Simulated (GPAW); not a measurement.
**Energy-loss spectra of GaSb at finite momentum**

What would EELS show for GaSb at finite q? The cell comes from an older database entry, whose edges can differ from later determinations, mostly by under a per cent.

Calculated with GPAW 26.7.0; DFT, PBE, plane-wave PAW (GPAW data sets), scalar-relativistic, RPA, finite momentum transfer.

The database entry behind the starting cell differs from later determinations by our own check (about 0.4 % long), so it need not match the best structure at ambient conditions.

### 1. The starting structure

Symmetry: F-43m, No. 216, cubic system. The conventional cell has a = 6.118 Å, b = 6.118 Å, c = 6.118 Å, α = 90.00°, β = 90.00°, γ = 90.00°. Nearest to Sb lie 4 Ga at 2.65 Å. Ga has 4 Sb at 2.65 Å nearest. Farther neighbours are not listed.

As a file:

```cif
data_structure
_symmetry_space_group_name_H-M 'P 1'
_symmetry_Int_Tables_number 1
_cell_length_a 4.3261
_cell_length_b 4.3261
_cell_length_c 4.3261
_cell_angle_alpha 60.000
_cell_angle_beta 60.000
_cell_angle_gamma 60.000
_cell_volume 57.25
loop_
_atom_site_label
_atom_site_type_symbol
_atom_site_fract_x
_atom_site_fract_y
_atom_site_fract_z
_atom_site_occupancy
Sb1 Sb 0.75000 0.75000 0.75000 1
Ga2 Ga 0.00000 0.00000 0.00000 1
```

### 2. Loss at finite momentum

At finite momentum transfer the loss function −Im 1/ε shows plasmons and single-particle transitions.

eels.py reads:

```python
import numpy as np
from gpaw.response.df import DielectricFunction

df = DielectricFunction('full.gpw', frequencies={'type': 'nonlinear', 'domega0': 0.03, 'omega2': 8},
                        ecut=50,
                        eta=0.15,
                        nbands=37,
                        txt='df.txt')
for i, q_c in enumerate([[0.1000000000, 0.0000000000, 0.0000000000], [0.2000000000, 0.0000000000, 0.0000000000], [0.3000000000, 0.0000000000, 0.0000000000], [0.4000000000, 0.0000000000, 0.0000000000]]):
    df.get_eels_spectrum(xc='RPA', q_c=np.array(q_c), filename=f'eels_{i}.csv')
```

The run is started by

```bash
$ OMP_NUM_THREADS=1 python eels.py
```

What it wrote:

```text
Using integrator: PointIntegrator
NonLinearFrequencyDescriptor(from 0.000 to 59.487 eV, 487 points)
Nonperiodic BCs:  [False False False]
Using integrator: PointIntegrator
NonLinearFrequencyDescriptor(from 0.000 to 59.487 eV, 487 points)
Nonperiodic BCs:  [False False False]
Using integrator: PointIntegrator

Calculating chi0 body with:
    Ground state adapter containing:
    Number of spins: 1
    Number of kpoints: 1000
    Number of irreducible kpoints: 47
    Number of completely occupied states: 6
    Number of partially occupied states: 10

    Linear response parametrization:
    q_c: [0.1, 0.0, 0.0]
    Number of frequency points: 487
    Planewave cutoff: 50.0
    Number of bands: 37
    Number of planewaves: 58
    Broadening (eta): 0.15

Integrating chi0 body.

Symmetries of q_c:
    Direct symmetries (Uq -> q): 6
    Indirect symmetries (TUq -> q): 0
In total 6 allowed symmetries.

220 groups of equivalent kpoints. 78.0% reduction.

Integral kind: spectral function
```

The job ended after 55 s (1 thread of Intel Xeon Platinum 8559C (Emerald Rapids), shared host; peak memory 0.31 GiB).

Read-outs, printed or worked out from the files:

```
centre of weight of the strongest loss peak in the window : 14.98 eV
```

The momentum lies along (-0.58, 0.58, 0.58); shown as far as the bands summed reach, 27 eV; sum at mesh points, not converged in k. The loss function −Im 1/ε(q,E) by energy loss; read off at these points:

```csv
energy loss (eV),q = 0.18 Å⁻¹,q = 0.36 Å⁻¹,q = 0.53 Å⁻¹,q = 0.71 Å⁻¹
0.0,0,0,0,0
2.0,0.0227,0.0104,0.00753,0.00647
4.0,0.0506,0.0603,0.0518,0.0505
6.0,0.125,0.0818,0.103,0.105
8.0,0.300,0.225,0.182,0.181
10.0,0.440,0.398,0.366,0.308
12.0,1.05,0.893,0.643,0.538
14.0,3.13,2.35,1.69,1.20
15.2,3.29,3.43,2.79,1.89
15.4,3.27,3.59,3.24,1.96
16.0,2.82,2.83,2.66,2.04
17.6,1.23,1.38,1.73,2.42
18.0,1.01,1.24,1.56,2.03
20.0,0.453,0.542,0.718,1.14
22.0,0.248,0.281,0.378,0.485
24.0,0.148,0.164,0.183,0.201
26.0,0.0860,0.0834,0.0910,0.110
```

The loss function −Im 1/ε(q,E) (q = 0.18 Å⁻¹) has its highest peak at 15.2 eV.

### 3. Results

| Item | Value |
| --- | --- |
| centre of weight of the strongest loss peak in the window (loss at finite momentum, q = 0.18 per Å) | 15.0 eV |

**Reading.** At q = 0.18 Å⁻¹ the loss function has distinct maxima near 14.1 eV and 15.3 eV. Loss at finite momentum: the centre of weight of the main loss peak, taken over the points above half height, moves from 15.0 eV at q = 0.18 Å⁻¹ to 16.8 eV at 0.71 Å⁻¹. Heights and fine structure depend on the k-mesh and the broadening typed. Spin-orbit coupling is left out although heavy atoms are present. The window ends at 27 eV, and stronger loss can lie above it. Besides steps told in other documents, this task had 5 steps that the program refused or didn't finish; those not told in a step above aren't shown.

[Machine, clock and banner lines and Python warnings are left out of the logs.]

[Logs are printed without paths, hosts, clocks, repeated set-up lines and the standing remarks that a program may print on its own settings, such as how far it seeks lower states.]

[Hosts, paths, dates, database ids (printed as entryN), source tags and the programs' standing remarks are cut or masked in the printed files.]
